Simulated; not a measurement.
# MgF2 (P4_2/mnm): Se_F, q = 0, part 2 of 2

Aim: the structure, spin and electronic states of Se_F in MgF2 (P4_2/mnm) with charge 0. The model is a cell of 72 host atoms with 1 F taken out and 1 Se put in.

Plane-wave PAW DFT, PBEsol; relaxation and single points of a defect supercell.

So far: The starting structure; Geometry, PBEsol.

### Step 3. Levels and charges at this geometry

Level of this step: plane-wave PAW DFT, PBEsol; single point of a neutral defect supercell on the structure relaxed with PBEsol; PAW set soft_1.

The relaxed structure is kept and the sampling changed to a 2×2×2 shifted mesh. This run also reports how far each state near the gap is spread, and the spin density at the nuclei.

The sampling is now a 2×2×2 shifted mesh.

File q0_M1.point/input.yaml:

```yaml
crystal:
  checkpoint: "../q0_M1.relax.run"
  host: checkpoint
basis:
  ecutwfc: 420
  xc_grid: 2
hamiltonian:
  xc: pbesol
  pseudopotentials: { kind: paw, paw: { folder: soft_1 }, xc_functional: pbe }
kpoints:
  mp_grid: { grid: [2, 2, 2], shift: [0.5, 0.5, 0.5] }
magnetization:
  spin_polarized: true
  initial_magnetization: 1
  spin_locking: { lock_magnetization: hard }
scf:
  occupations: { method: fermi_dirac, width: 0.01 }
  max_iter: 60
output:
  forces: true
  eigenvalues: true
  charged_corrections:
    epsilon: [2.03, 2.03, 2.06]
    static_epsilon: [5.73, 5.73, 4.84]
    defect_position: [0.401731, 0.598269, 0.5]
  eigenstates: { localisation: true }
  populations: true
  efg: {}
  band_densities: [{ bands: [v1, v1] }, { bands: [c1, c1] }]
  write_density: true
  write_potential: true
  volumetric_format: npy
  elf: true
checkpoint:
  read: "../q0_M1.relax.run"
  write: "../q0_M1.point.run"
  compress: false
  write_wavefunctions: false
  write_every: 100000
```

The run is started by

```
dft run input.yaml --threads 4 --pin off --max-ram 15073MiB --backend cpu --events-out ev --progress --plain --runs-dir out
```

Numbers of over 12 decimals in the logs are rounded to 6 here.

The log of the run:

```text
[...]
crystal.checkpoint: the structure is that of <dir>, a `relax` run, at its step 6: its result, under pbesol at a charge of 0 e; 72 atoms read, 0 with a starting moment; crystal.structure_sha256 for this input is
[...]
Crystal: 72 atoms, lattice volume = 791.292 Å³
Basis set: ecut = 420 eV, 15483 PW (Γ), exchange–correlation on 128×128×128 points (8 copies of the dense FFT grid, shifted against one another)
Bands: 365, of which v1, the nominal top of the filled ones, is band 293 counted from 1 (292 counted from 0)
Symmetry: 1 space group operations
[...]
k-points: 4 of 8 (time reversal used)
[...]
Stability of the state it starts from, as read at its close in the collinear treatment: not read negative (Ritz values of 1 − χ₀K, real part plus size of imaginary part, from 0.87 to 0.99, by its mixing steps under no symmetry); [...]
Starting moments: Σ|m| = 1 μB on 72 of 72 sites; this step starts from the density that it was given
[...]
iter 1 solved again at ethr=2.38e-8 eV; its pass at ethr=3.10e-3 eV (dr2=1.39e-4 eV) is discarded
[...]
SCF iter   5: F=-89049.412856 eV  HF=-89049.412856 eV  |F-HF|=1.16e-10  |Δ(HF+E_count)|=   1.16e-8  Δρ=2.49e-7 (↑2.30e-7 ↓2.49e-7)  dr2=1.34e-9  dr2_m=2.58e-11  M=1.000 μB ∫|m|=1.076 μB  ethr=3.64e-12  ⟨swp⟩=7.1  Hψ=15170  notcnv=0
SCF 1 converged in 5 iterations: F = -89049.412856 eV  dr2 = 1.34e-9
[...]
SCF converged after 5 iterations
Magnetization: 1.0000 μB (293.0000 up, 292.0000 down)
Absolute magnetization: 1.0674 μB (∫|ρ↑−ρ↓|, with the PAW one-centre terms)
[...]
Per-site moments (μB) at R_I (Å): [(0.000119299, 0.817634), (-1.8317103778211176e-6, 0.808121), (3.809958180810473e-5, 0.821932), [... 69 left out ...]
Free energy (F): -89049.412856 eV
[...]
Internal energy: -89049.412856 eV  (E = F + TS)
E sigma→0 (E₀):  -89049.412856 eV
Fermi energy:    5.699364 (↑ 7.541719, ↓ 5.699364) eV
[...]
--- Forces (eV/Å), atoms counted from 1 ---
  atom   1  Mg     0.00022916     0.00341633     0.00098645
  atom   2  Mg     0.00246270    -0.00159276    -0.00022977
  [... 6 atoms left out ...]
  atom   9  F     -0.00387276     0.00090912     0.00141520
  [... 5 atoms left out ...]
  atom  15  F     -0.00278950    -0.00018035    -0.00067704
  [... 9 atoms left out ...]
  atom  25  Mg    -0.00513980     0.00524667     0.00014466
  [... 1 atom left out ...]
  atom  27  F      0.00078246     0.00048645    -0.00162471
  atom  28  Se     0.00357702     0.00020599     0.00028488
  [... 19 atoms left out ...]
  atom  48  F      0.00015532    -0.00006116     0.00043506
  [... 13 atoms left out ...]
  atom  62  Mg     0.00204481    -0.00137046     0.00104467
  [... 2 atoms left out ...]
  atom  65  F      0.00224337     0.00154499    -0.00056745
  [... 2 atoms left out ...]
  atom  68  Mg     0.00070125    -0.00298106    -0.00127212
  [... 2 atoms left out ...]
  atom  71  F      0.00073809     0.00180811    -0.00046671
  [... 1 atom left out ...]
  max |Σ_I F_I| component: 1.67e-6 eV/Å
--- PAW observables at the nuclei: V_zz in 10²¹ V/m², potentials from the cell's mean, atoms counted from 1 ---
  [... 16 lines on atoms farther from the defect left out ...]
  atom   9  F  V_zz =    -4.937302   η = 0.3241   by run symmetry: allowed
            electrostatic potential = -735.842443 V   contact ρ = 3115.014909 e/Å³   contact ρ_s (e/Å³): all electrons +0.111064, valence +0.142411
  [... 10 lines on atoms farther from the defect left out ...]
  atom  15  F  V_zz =    -4.937752   η = 0.3240   by run symmetry: allowed
[...]
atom  25  Mg V_zz =    -2.830795   η = 0.3725   by run symmetry: allowed
[...]
atom  27  F  V_zz =    -5.151777   η = 0.2905   by run symmetry: allowed
[...]
atom  28  Se V_zz =   +69.877060   η = 0.0374   by run symmetry: allowed
[...]
atom  48  F  V_zz =    -4.496464   η = 0.5373   by run symmetry: allowed
[...]
atom  62  Mg V_zz =    -1.729658   η = 0.5107   by run symmetry: allowed
[...]
atom  65  F  V_zz =    -4.939966   η = 0.3221   by run symmetry: allowed
[...]
atom  68  Mg V_zz =    -1.729941   η = 0.5108   by run symmetry: allowed
[...]
atom  71  F  V_zz =    -4.939583   η = 0.3219   by run symmetry: allowed
[...]
--- Band table (eV; the first three rows and the last of 8) ---
[...]
[... further k-points left out ...]
--- Löwdin populations: 72 sites ---
  site symbol       q [e]    m [muB]
     0     Mg      8.3450     0.0003
     1     Mg      8.3436    -0.0000
  [... 6 atoms left out ...]
     8      F      7.7702     0.0118
  [... 5 atoms left out ...]
    14      F      7.7702     0.0118
  [... 9 atoms left out ...]
    24     Mg      8.3855    -0.0025
  [... 1 atom left out ...]
    26      F      7.7713     0.0078
    27     Se     16.6677     0.9045
  [... 19 atoms left out ...]
    47      F      7.7783     0.0013
  [... 13 atoms left out ...]
    61     Mg      8.3856    -0.0027
  [... 2 atoms left out ...]
    64      F      7.7704     0.0116
  [... 2 atoms left out ...]
    67     Mg      8.3856    -0.0027
  [... 2 atoms left out ...]
    70      F      7.7704     0.0115
  [... 1 atom left out ...]
  spilling = 0.004263 (of n_electrons = 585.000000)
--- Band densities, each state counted as filled ---
  window                                       electrons  max residual (eV)  cut levels
  bands: [v1, v1]                    1.000000 + 1.000000             4.2e-4           0
  bands: [c1, c1]                    1.000000 + 1.000000             1.3e-4           0
```

Elapsed: 3.4 min, on 4 threads of Arm Neoverse V1, shared host; peak memory 5.4 GiB; 13 min of CPU time.

Reading the cycles: dr2 is the Hartree energy of the density residual (eV), the measure of convergence; HF is the Harris–Foulkes estimate of the energy, which meets the free energy F at convergence.

Under PBEsol at a 2×2×2 shifted mesh the largest force component on this structure is 0.01 eV/Å.

States next to the filling edge at the first k-point, on the run's own zero (eigenstates.tsv). The participation number counts the atoms that a state is spread over, of 72; bands count from 0.

| spin | band | energy (eV) | occupation | participation | largest share on | share |
| --- | --- | --- | --- | --- | --- | --- |
| down | 286 | 2.154 | 1.00 | 29.5 | F33 | 0.07 |
| down | 287 | 2.186 | 1.00 | 29.1 | F34 | 0.06 |
| down | 288 | 2.210 | 1.00 | 22.8 | F70 | 0.09 |
| down | 289 | 2.372 | 1.00 | 32.4 | F21 | 0.06 |
| down | 290 | 4.795 | 1.00 | 2.9 | Se28 | 0.57 |
| down | 291 | 5.289 | 1.00 | 2.3 | Se28 | 0.65 |
| down | 292 | 6.109 | 0.00 | 1.9 | Se28 | 0.72 |
| down | 293 | 10.075 | 0.00 | 70.1 | F53 | 0.02 |
| down | 294 | 11.258 | 0.00 | 53.6 | F51 | 0.03 |
| down | 295 | 11.309 | 0.00 | 57.0 | F63 | 0.03 |
| down | 296 | 11.407 | 0.00 | 59.5 | F72 | 0.03 |
| up | 287 | 2.179 | 1.00 | 30.6 | F34 | 0.06 |
| up | 288 | 2.204 | 1.00 | 22.8 | F70 | 0.09 |
| up | 289 | 2.365 | 1.00 | 32.0 | F21 | 0.06 |
| up | 290 | 4.545 | 1.00 | 2.9 | Se28 | 0.57 |
| up | 291 | 4.806 | 1.00 | 2.0 | Se28 | 0.71 |
| up | 292 | 5.025 | 1.00 | 2.3 | Se28 | 0.65 |
| up | 293 | 10.062 | 0.00 | 70.1 | F45 | 0.02 |
| up | 294 | 11.249 | 0.00 | 53.7 | F51 | 0.03 |
| up | 295 | 11.299 | 0.00 | 57.5 | F63 | 0.02 |
| up | 296 | 11.395 | 0.00 | 60.1 | F72 | 0.03 |
| up | 297 | 12.188 | 0.00 | 55.4 | F18 | 0.03 |

Under PBEsol at the first k-point of a 2×2×2 shifted mesh, the highest filled state is spin down, spread over 2 of 72 atoms, and the lowest empty one, 0.82 eV above it, is spin down, spread over 2 of 72 atoms.

Löwdin populations of the atoms near the centre, and their excess over far atoms of the same element, which can also hold differences between inequivalent host sites (the log counts sites from 0):

| atom | distance from the centre (Å) | electrons | excess |
| --- | --- | --- | --- |
| Se28 | 0.13 | 16.668 | - |
| Mg68 | 2.30 | 8.386 | 0.041 |
| Mg62 | 2.30 | 8.386 | 0.041 |
| Mg25 | 2.45 | 8.386 | 0.041 |
| F48 | 2.72 | 7.778 | 0.002 |
| F65 | 2.92 | 7.770 | -0.006 |
| F71 | 2.92 | 7.770 | -0.006 |
| F15 | 2.93 | 7.770 | -0.006 |

The largest moments in the atoms' spheres: Se28 0.41, F15 0.01, F9 0.01, F65 0.01, F71 0.01, F12 0.01 μB.

Contact couplings A = (2/3) μ0 ge μB gN μN ρs / (2S h), for each element's most abundant magnetic isotope:

| atom | isotope | distance from the centre (Å) | contact spin density (e/Å³) | A (MHz) |
| --- | --- | --- | --- | --- |
| F15 | 19F | 2.93 | 0.112 | 69.7 |
| F9 | 19F | 2.93 | 0.111 | 69.2 |
| F65 | 19F | 2.92 | 0.111 | 69.0 |
| F71 | 19F | 2.92 | 0.110 | 68.5 |
| Se28 | 77Se | 0.13 | -0.460 | -58.4 |
| F12 | 19F | 3.27 | 0.0891 | 55.5 |
| F66 | 19F | 3.28 | 0.0792 | 49.4 |
| F27 | 19F | 3.03 | 0.0417 | 26.0 |
| F33 | 19F | 3.03 | 0.0413 | 25.7 |
| F35 | 19F | 3.04 | 0.0388 | 24.2 |

Spin density in the ab plane at fractional z = 0.500, through the centre, with atoms of Mg and F and Se within 0.45 Å of it.

Ten even steps from '0' (-0.08 e/Å³) to '9' (0.28 e/Å³), each cell a mean:
```
22222222222222222222222222
22222222222222222222222222
22222222222222232222222222
22222222222222222222222222
22222222222222222222222222
22222222223332222222222222
22222222235653222222222222
22222222236985322222222222
22222223321785322222222222
22222235740354322222222222
22222236995222222222222222
22222234675322222222222222
22222223343222222222222222
22232222222222222222222222
22222222222222222222222222
22222222222222222222222222
22222222222222222222222222
22222222222222222222222222
22222222222222222222222222
22222222222222222222222222
22222222222222222222222222
22222222222222222222222222
22222222222222222222222222
22222222222222222222222222
```
Columns run along a (9.3 Å), rows up along b (9.3 Å). Atoms in or near the plane, at fractional coordinates: Mg at (0.25, 0.25), F at (0.40, 0.10), F at (0.10, 0.41), Mg at (0.21, 0.79), Se at (0.39, 0.61), F at (0.08, 0.92), Mg at (0.75, 0.25), F at (0.90, 0.10), F at (0.61, 0.39), Mg at (0.75, 0.75), F at (0.90, 0.60), F at (0.59, 0.90).

Valence density in the ab plane at fractional z = 0.500, through the centre, with atoms of Mg and F and Se within 0.45 Å of it. It is the smooth field of the valence electrons, not physical close to the nuclei.

Ten steps, logarithmic in the rise over the least value, from '_' (0 e/Å³) to '@' (42 e/Å³), each cell a mean:
```
::++++==..________________..::--::..________________
--**##++::________________::==**++--________________
::++**==::________________::++##**--..______________
..::::::::====..__________..--++==::________________
______..++%%##==____________........--++==..________
________==%%##--__________________..**%%##--________
________..----..........____________++####::________
______________..::--==::..__________..--::..::::::..
______________..--##@@**::..______________::==**++::
______________..--##@@##--..______________::++##**--
______________..::==**==::..______________..==++++::
____....________....::....__________________..::::..
__::====::__________________..::::..________________
..==****==..______________..--++**==..______________
..==****==..______________..==**##++..______________
__::----::....______________::++++--..______________
____....__--++++..____________..::..::++==..________
__________++%%%%==________________..++%%%%--________
__________==####--__________________++####--________
__________..::::..::--::..__________..--::..::--::..
________________..==**++--________________::++**++::
________________::++##**--..______________::++##**--
________________..--++==::________________..==++==::
....::..__________........__________________......__
```
Columns run along a (9.3 Å), rows up along b (9.3 Å). Atoms in or near the plane, at fractional coordinates: Mg at (0.25, 0.25), F at (0.40, 0.10), F at (0.10, 0.41), Mg at (0.21, 0.79), Se at (0.39, 0.61), F at (0.08, 0.92), Mg at (0.75, 0.25), F at (0.90, 0.10), F at (0.61, 0.39), Mg at (0.75, 0.75), F at (0.90, 0.60), F at (0.59, 0.90).

ELF in the ab plane at fractional z = 0.500, through the centre, with atoms of Mg and F and Se within 0.45 Å of it. It is the smooth field of the valence electrons, not physical close to the nuclei.

Ten even steps from '_' (0.01) to '@' (0.87), each cell a mean:
```
##%%%%@@##::________....__--##%%%%**::________..__..
%%##**%%%%--____________::##%%##%%%%++____________==
%%%%%%%%++______________--%%%%**%%%%++____________--
**%%%%++..::--..________..**%%%%@@##::____________..
..--::..--..::::__________::++##**::..----..________
________--::::::..++++==..__........--..::::________
________..::::::##@@%%##**--________--::--....----..
..__________::##@@@@######**::______..::..::**%%%%++
--________..**@@@@++::==####--__________..##@@%%%%%%
==________..++%%##--..==%%%%==__________--%%%%**##%%
::__________--####**++%%@@##::__________::##@@%%%%##
__::++++--__..==####%%%%##--..::--::______==**##**--
--##%%%%%%==__..--++****--..==##%%##==______..::..__
**%%####@@**..____......__--%%%%%%%%**..__________..
**%%####@@**..__________..++%%##**%%##::__________..
==%%%%%%##::______________==%%%%%%%%==______________
..==++++....----..________::++####--..::--..________
__________--..::::__________..::..__--::::::________
__________--::--::..----..__________--::::::..----..
..__________::....**%%%%**::________..::..::##%%%%**
--____________..**@@%%%%%%++____________..##%%##%%%%
--____________--%%%%**##%%++____________--%%%%**%%%%
..__....______::**@@%%%%##--____________::##@@%%%%**
::**##**--______--**##**--__..==--..______--**##++..
```
Columns run along a (9.3 Å), rows up along b (9.3 Å). Atoms in or near the plane, at fractional coordinates: Mg at (0.25, 0.25), F at (0.40, 0.10), F at (0.10, 0.41), Mg at (0.21, 0.79), Se at (0.39, 0.61), F at (0.08, 0.92), Mg at (0.75, 0.25), F at (0.90, 0.10), F at (0.61, 0.39), Mg at (0.75, 0.75), F at (0.90, 0.60), F at (0.59, 0.90).

From the caveats of place-levels on the PBEsol run of this state at a 2×2×2 shifted mesh, each cut to its opening words:

- charge 0 (1 μB): its displacements don't fall off away from the defect: farther atoms stand 0.067 Å off the host's places
- charge 0 (1 μB): flagged: stability check not made

### Step 4. Outcome

```json
{
 "charge": "0",
 "total moment": "1.00 μB, locked in the input",
 "energy gained in the first finished relaxation of this state as set up": "4.34 eV, from the randomly displaced start",
 "largest displacement from the ideal sites": "0.46 Å",
 "neighbours of Se28": "Mg 2.32, Mg 2.39, Mg 2.39, F 2.85, F 2.94, F 2.94, F 2.94, F 2.94, F 2.98, F 2.98, F 2.99, F 2.99 Å",
 "move of Se28 off its site": "0.13 Å",
 "highest filled state at the first k-point": "spin down, spread over 2 of 72 atoms",
 "lowest empty state at the first k-point": "0.82 eV above it, spin down, spread over 2 of 72 atoms",
 "largest contact hyperfine coupling": "70 MHz (19F, F15)"
}
```

**Reading.** At charge 0 the cell relaxes by 4.34 eV from its start (a figure that depends in part on that start) in its first finished relaxation; after the last one (PBEsol) atoms stand up to 0.46 Å from the ideal sites; at the first k-point the highest filled state is spread over 2 of 72 atoms and the lowest empty one lies 0.82 eV above it. place-levels (PBEsol) holds charge 0 at 1 μB, and puts (+1/0) at 2.16 eV and (0/−1) at 3.97 eV above the valence top, with a gap of 6.89 eV. The energy fell by 4.338 eV from the randomly displaced start; against the sites as typed, Mg25 ends farthest off, by 0.46 Å, once the mean shift is taken out. What this leaves open: PBEsol makes the gap too small and tends to spread out bound carriers.

[Logs are printed without paths, hosts, clocks, repeated set-up lines and the standing remarks that a program may print on its own settings, such as how far it seeks lower states.]

[Hosts, paths, dates, database ids (printed as entryN), source tags and the programs' standing remarks are cut or masked in the printed files.]

[A defect's name tells the site on which it was built; relaxed atoms can leave that site.]

[For some hosts the program warned that the k-mesh of the response run may be too coarse for force constants and the static dielectric constant; such warnings are not shown here.]
